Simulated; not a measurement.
# Magnetic state of CuO (Tenorite) in Cc, not its usual structure from several starts, part 2 of 2

Aim: find out whether CuO (Tenorite) in Cc, not its usual structure carries moments, and which collinear order costs least.

Plane-wave spin-polarised DFT; first run at PBEsol with U = 6 eV on Cu d; each input names its own settings.

So far, largest site moment (μB): step 2 (run 1 (ferro ++)) 0.598; step 3 (order 2, typed as antiferro q=(1/2,1/2,0) +−+−) 0.538; step 4 (order 3, typed as antiferro +−) 0.530.

## 5. Run 4 (antiferro q=(0,0,1/2) +−+−)

Level of this step: PBEsol with U = 6 eV on Cu d; plane-wave spin-polarised DFT, collinear, PAW, self-consistent single point; PAW set soft_1.

A self-consistent run from these starting moments shows which magnetic state they lead to.

The shells start from the occupation matrices of the lowest run so far, in the hope that the orders share one orbital state.

The cell is doubled to 8 atoms to hold this order.

The input, input.yaml:

```yaml
crystal:
  lattice:
    - [2.34465, -1.7134, 0.0]
    - [2.34465, 1.7134, 0.0]
    - [-1.7211087104, 0.0, 10.1188727854]
  atoms:
    - { symbol: Cu, position: [0.0032, 0.4968, 0.0], spin: 1.0 }
    - { symbol: Cu, position: [0.0032, 0.4968, 0.5], spin: -1.0 }
    - { symbol: Cu, position: [0.4968, 0.0032, 0.25], spin: 1.0 }
    - { symbol: Cu, position: [0.4968, 0.0032, 0.75], spin: -1.0 }
    - { symbol: O, position: [0.5714, 0.4056, 0.12685] }
    - { symbol: O, position: [0.5714, 0.4056, 0.62685] }
    - { symbol: O, position: [0.4056, 0.5714, 0.37685] }
    - { symbol: O, position: [0.4056, 0.5714, 0.87685] }
magnetization:
  spin_polarized: true
kpoints:
  mp_grid: { grid: [10, 10, 3] }
hamiltonian:
  xc: pbesol
  hubbard:
    occupation_matrices:
      a0_more:
        matrix:
          - [0.9963, -0.0008, -0.0013, -0.0017, 0.0035]
          - [-0.0008, 0.9894, 0.0065, -0.0027, 0.003]
          - [-0.0013, 0.0065, 0.9894, 0.0011, 0.0036]
          - [-0.0017, -0.0027, 0.0011, 0.9955, 0.0026]
          - [0.0035, 0.003, 0.0036, 0.0026, 0.9876]
      a0_less:
        matrix:
          - [0.9958, 0.0025, -0.004, 0.0012, 0.0044]
          - [0.0025, 0.6969, 0.2205, -0.1011, -0.0298]
          - [-0.004, 0.2205, 0.8332, 0.0731, 0.0276]
          - [0.0012, -0.1011, 0.0731, 0.9624, -0.0085]
          - [0.0044, -0.0298, 0.0276, -0.0085, 0.9833]
      a1_more:
        matrix:
          - [0.9963, -0.0008, 0.0013, -0.0017, -0.0035]
          - [-0.0008, 0.9894, -0.0065, -0.0027, -0.003]
          - [0.0013, -0.0065, 0.9894, -0.0011, 0.0036]
          - [-0.0017, -0.0027, -0.0011, 0.9955, -0.0026]
          - [-0.0035, -0.003, 0.0036, -0.0026, 0.9876]
      a1_less:
        matrix:
          - [0.9958, 0.0025, 0.004, 0.0012, -0.0044]
          - [0.0025, 0.6969, -0.2205, -0.1011, 0.0298]
          - [0.004, -0.2205, 0.8332, -0.0731, 0.0276]
          - [0.0012, -0.1011, -0.0731, 0.9624, 0.0085]
          - [-0.0044, 0.0298, 0.0276, 0.0085, 0.9833]
    sites:
      - { site: 0, l: d, u_eff: 6.0, starting_ns: [{ spin: up, occupation_matrix: a0_more }, { spin: down, occupation_matrix: a0_less }] }
      - { site: 1, l: d, u_eff: 6.0, starting_ns: [{ spin: up, occupation_matrix: a0_less }, { spin: down, occupation_matrix: a0_more }] }
      - { site: 2, l: d, u_eff: 6.0, starting_ns: [{ spin: up, occupation_matrix: a1_more }, { spin: down, occupation_matrix: a1_less }] }
      - { site: 3, l: d, u_eff: 6.0, starting_ns: [{ spin: up, occupation_matrix: a1_less }, { spin: down, occupation_matrix: a1_more }] }
    projectors: ortho-atomic
  pseudopotentials: { kind: paw, paw: { folder: soft_1 }, xc_functional: pbe }
scf:
  occupations: { method: fermi_dirac, width: 0.05 }
  lower_state_search: "off"
checkpoint:
  write: ground.run
  compress: false
  write_wavefunctions: false
  write_every: 100000
```

The run is started by

```sh
$ dft run input.yaml --threads 4 --pin off --max-ram 8192MiB --backend cpu --events-out ev --progress --plain --runs-dir out
```

Numbers of over 12 decimals in the logs are rounded to 6 here.

The log of the run:

```text
[...]
Crystal: 8 atoms, lattice volume = 81.302 Å³
Basis set: ecut = 420 eV, 1575 PW (Γ)
Bands: 63, of which v1, the nominal top of the filled ones, is band 50 counted from 1 (49 counted from 0)
Symmetry: 1 space group operations
[...]
k-points: 152 of 300 (time reversal used)
[...]
Starting moments: Σ|m| = 4 μB on 4 of 8 sites
[...]
Free energy (F): -28588.300695 eV
[...]
Internal energy: -28588.300226 eV  (E = F + TS)
E sigma→0 (E₀):  -28588.300460 eV
Entropy (-TS):   -0.000468 eV (-0.059 meV/atom)
Fermi energy:    11.312637 eV
[...]
--- Specified on-site occupations, and those of the state reported ---
  electrons in the specified blocks: 37.7192 specified, 37.6894 found
[...]
Occupation matrices written to <dir>
[key lines of the parts left out:]
SCF converged after 20 iterations
Magnetization: 0.0000 μB (50.0000 up, 50.0000 down)
```

Wall time 25 s (4 threads of Intel Xeon Platinum 8488C (Sapphire Rapids), shared host); peak memory 1.3 GiB.

The run ends antiferromagnetic, with moments up to 0.561 μB, 25.8 meV an atom below the first run in free energy.

## 6. Start 5: antiferro q=(0,1/2,0) +−+−

The shells start from the occupation matrices of the lowest run so far, in the hope that the orders share one orbital state.

The cell is doubled to 8 atoms to hold this order.

This run holds the same structure in another cell (b 2.904 → 5.808 Å, c 10.264 → 5.132 Å).

input.yaml, as its differences from that of step 5:

```diff
@@ -3,13 +3,13 @@
     - [2.34465, -1.7134, 0.0]
-    - [2.34465, 1.7134, 0.0]
-    - [-1.7211087104, 0.0, 10.1188727854]
+    - [4.6893, 3.4268, 0.0]
+    - [-0.8605543552, 0.0, 5.0594363927]
   atoms:
-    - { symbol: Cu, position: [0.0032, 0.4968, 0.0], spin: 1.0 }
-    - { symbol: Cu, position: [0.0032, 0.4968, 0.5], spin: -1.0 }
-    - { symbol: Cu, position: [0.4968, 0.0032, 0.25], spin: 1.0 }
-    - { symbol: Cu, position: [0.4968, 0.0032, 0.75], spin: -1.0 }
-    - { symbol: O, position: [0.5714, 0.4056, 0.12685] }
-    - { symbol: O, position: [0.5714, 0.4056, 0.62685] }
-    - { symbol: O, position: [0.4056, 0.5714, 0.37685] }
-    - { symbol: O, position: [0.4056, 0.5714, 0.87685] }
+    - { symbol: Cu, position: [0.0032, 0.2484, 0.0], spin: 1.0 }
+    - { symbol: Cu, position: [0.0032, 0.7484, 0.0], spin: -1.0 }
+    - { symbol: Cu, position: [0.4968, 0.0016, 0.5], spin: 1.0 }
+    - { symbol: Cu, position: [0.4968, 0.5016, 0.5], spin: -1.0 }
+    - { symbol: O, position: [0.5714, 0.2028, 0.2537] }
+    - { symbol: O, position: [0.5714, 0.7028, 0.2537] }
+    - { symbol: O, position: [0.4056, 0.2857, 0.7537] }
+    - { symbol: O, position: [0.4056, 0.7857, 0.7537] }
 magnetization:
@@ -17,3 +17,3 @@
 kpoints:
-  mp_grid: { grid: [10, 10, 3] }
+  mp_grid: { grid: [10, 5, 6] }
 hamiltonian:
```

The log of the run:

```text
[...]
Crystal: 8 atoms, lattice volume = 81.302 Å³
Basis set: ecut = 420 eV, 1583 PW (Γ)
Bands: 63, of which v1, the nominal top of the filled ones, is band 50 counted from 1 (49 counted from 0)
Symmetry: 1 space group operations
[...]
k-points: 152 of 300 (time reversal used)
[...]
Starting moments: Σ|m| = 4 μB on 4 of 8 sites
[...]
Free energy (F): -28588.272792 eV
[...]
Internal energy: -28588.272247 eV  (E = F + TS)
E sigma→0 (E₀):  -28588.272519 eV
Entropy (-TS):   -0.000545 eV (-0.068 meV/atom)
Fermi energy:    11.288361 eV
[...]
--- Specified on-site occupations, and those of the state reported ---
  electrons in the specified blocks: 37.7192 specified, 37.6912 found
[...]
Occupation matrices written to <dir>
[key lines of the parts left out:]
SCF converged after 17 iterations
Magnetization: 0.0000 μB (50.0000 up, 50.0000 down)
```

The job ended after 30 s (4 threads; peak memory 1.3 GiB).

The run ends antiferromagnetic, with moments up to 0.561 μB, 22.3 meV an atom below the first run in free energy.

## 7. Order 6, typed as ferro ++

An open shell under U can end in several orbital states, so this order is run again from the occupation matrices of the lowest run so far.

input.yaml, as its differences from that of step 6:

```diff
@@ -3,13 +3,9 @@
     - [2.34465, -1.7134, 0.0]
-    - [4.6893, 3.4268, 0.0]
+    - [2.34465, 1.7134, 0.0]
     - [-0.8605543552, 0.0, 5.0594363927]
   atoms:
-    - { symbol: Cu, position: [0.0032, 0.2484, 0.0], spin: 1.0 }
-    - { symbol: Cu, position: [0.0032, 0.7484, 0.0], spin: -1.0 }
-    - { symbol: Cu, position: [0.4968, 0.0016, 0.5], spin: 1.0 }
-    - { symbol: Cu, position: [0.4968, 0.5016, 0.5], spin: -1.0 }
-    - { symbol: O, position: [0.5714, 0.2028, 0.2537] }
-    - { symbol: O, position: [0.5714, 0.7028, 0.2537] }
-    - { symbol: O, position: [0.4056, 0.2857, 0.7537] }
-    - { symbol: O, position: [0.4056, 0.7857, 0.7537] }
+    - { symbol: Cu, position: [0.0032, 0.4968, 0.0], spin: 1.0 }
+    - { symbol: Cu, position: [0.4968, 0.0032, 0.5], spin: 1.0 }
+    - { symbol: O, position: [0.5714, 0.4056, 0.2537] }
+    - { symbol: O, position: [0.4056, 0.5714, 0.7537] }
 magnetization:
@@ -17,3 +13,3 @@
 kpoints:
-  mp_grid: { grid: [10, 5, 6] }
+  mp_grid: { grid: [10, 10, 6] }
 hamiltonian:
@@ -52,5 +48,3 @@
       - { site: 0, l: d, u_eff: 6.0, starting_ns: [{ spin: up, occupation_matrix: a0_more }, { spin: down, occupation_matrix: a0_less }] }
-      - { site: 1, l: d, u_eff: 6.0, starting_ns: [{ spin: up, occupation_matrix: a0_less }, { spin: down, occupation_matrix: a0_more }] }
-      - { site: 2, l: d, u_eff: 6.0, starting_ns: [{ spin: up, occupation_matrix: a1_more }, { spin: down, occupation_matrix: a1_less }] }
-      - { site: 3, l: d, u_eff: 6.0, starting_ns: [{ spin: up, occupation_matrix: a1_less }, { spin: down, occupation_matrix: a1_more }] }
+      - { site: 1, l: d, u_eff: 6.0, starting_ns: [{ spin: up, occupation_matrix: a1_more }, { spin: down, occupation_matrix: a1_less }] }
     projectors: ortho-atomic
```

The log of the run:

```text
[...]
Crystal: 4 atoms, lattice volume = 40.651 Å³
Basis set: ecut = 420 eV, 789 PW (Γ)
Bands: 32, of which v1, the nominal top of the filled ones, is band 25 counted from 1 (24 counted from 0)
Symmetry: 2 space group operations
[...]
k-points: 172 of 600 (time reversal used)
[...]
Starting moments: Σ|m| = 2 μB on 2 of 4 sites
[...]
Free energy (F): -14294.047095 eV
[...]
Internal energy: -14294.040691 eV  (E = F + TS)
E sigma→0 (E₀):  -14294.043893 eV
Entropy (-TS):   -0.006404 eV (-1.601 meV/atom)
Fermi energy:    11.226696 eV
[...]
--- Specified on-site occupations, and those of the state reported ---
  electrons in the specified blocks: 18.8596 specified, 18.8201 found
[...]
Occupation matrices written to <dir>
[key lines of the parts left out:]
SCF converged after 23 iterations
Magnetization: 1.9202 μB (25.9601 up, 24.0399 down)
```

It took 15 s on 4 threads; peak memory 0.68 GiB; 55 s of CPU time.

The run ends ferromagnetic, with moments up to 0.598 μB.

It ends on the same state as the earlier run of this order.

## 8. Ranking

Lowest of the starts tried; no proof of the ground state. Ranking, by row:

| typed order | final state | order kept | energy over the lowest (meV an atom) | energy (meV a magnetic atom) | largest moment (μB) | net moment (μB a cell) | atoms |
| --- | --- | --- | --- | --- | --- | --- | --- |
| antiferro q=(1/2,1/2,0) +-+- | antiferromagnetic | yes | 0 | 0 | 0.538 | 0 | 8 |
| antiferro +- | antiferromagnetic | yes | 3.861 | 7.723 | 0.53 | 0 | 4 |
| antiferro q=(0,0,1/2) +-+- | antiferromagnetic | yes | 15.09 | 30.18 | 0.561 | 0 | 8 |
| antiferro q=(0,1/2,0) +-+- | antiferromagnetic | yes | 18.58 | 37.15 | 0.561 | 0 | 8 |
| ferro ++ | ferromagnetic | yes | 40.9 | 81.8 | 0.598 | 1.92 | 4 |

## 9. Against a Heisenberg model

Couplings from a run on the lowest state (constrained moments), the nearest shells, then any above a tenth of the largest J:

| pair | distance (Å) | mean J (meV) | range within the shell (meV) |
| --- | --- | --- | --- |
| Cu–Cu | 2.90 | -0.451 | 0.18 |
| Cu–Cu | 3.07 | -0.832 | 0 |
| Cu–Cu | 3.10 | 0.142 | 0 |
| Cu–Cu | 3.17 | 0.853 | 0 |
| Cu–Cu | 3.43 | 0.133 | 0 |
| Cu–Cu | 3.76 | -15.0 | 0 |
| Cu–Cu | 4.65 | 0.604 | 0 |
| Cu–Cu | 4.69 | 0.279 | 0.39 |
| Cu–Cu | 5.13 | -2.27 | 0 |
| Cu–Cu | 5.81 | -1.34 | 2.4 |

With E = −Σ J e·e over ordered pairs, summed pair by pair out to 7.83 Å, the orders cost (meV a magnetic atom):

| typed order | self-consistent | from the couplings |
| --- | --- | --- |
| antiferro q=(1/2,1/2,0) +-+- | 0.0 | 0.0 |
| antiferro +- | 7.7 | 4.7 |
| antiferro q=(0,0,1/2) +-+- | 30.2 | 23.7 |
| antiferro q=(0,1/2,0) +-+- | 37.2 | 35.8 |
| ferro ++ | 81.8 | 58.9 |

## 10. Results

```json
{
 "lowest state found": "antiferromagnetic (typed antiferro q=(1/2,1/2,0) +−+−)",
 "largest site moment in that state": "0.538 μB",
 "net moment a cell in that state": "0 μB",
 "next state": "antiferromagnetic, 7.72 meV a magnetic atom higher"
}
```

**Reading.** Of the runs that finished, the antiferromagnetic state from the start «antiferro q=(1/2,1/2,0) +−+−» lies lowest, with moments up to 0.538 μB, 7.7 meV a magnetic atom below the next, another antiferromagnetic state. A coupling run on the lowest state with moments reads a negative rotation (-94 meV a cell at q = (0.40, -0.50, -0.50) of its cell, a point of a coarse mesh), so another order, collinear or not, may lie lower; for orders in the ranking the self-consistent energies outweigh this reading. The couplings rank the orders as the self-consistent runs do; the largest miss is 22.9 meV, on an order at 81.8 meV.

**Limits.** Only free energies at a smearing of 0.05 eV are compared; with states at the Fermi level the differences shift at zero width. Only 5 distinct end states were reached, which is no proof of the ground state: further patterns and wavevectors are not in the ranking. The cell is a database entry; whether it is the phase that this substance takes at low temperature was not checked, so the results belong to this structure alone. The program's own search for lower states was off in the run that this rests on.

[Logs and program files are shortened in this print: banners, set-up blocks, solver, clock and traceback lines can be left out without a mark of their own.]

[Logs are printed without paths, hosts, clocks, repeated set-up lines and the standing remarks that a program may print on its own settings, such as how far it seeks lower states.]

[Hosts, paths, dates, database ids (printed as entryN), source tags and the programs' standing remarks are cut or masked in the printed files.]

[Where a cell is said to come from a database of computed structures, the database is the Materials Project.]
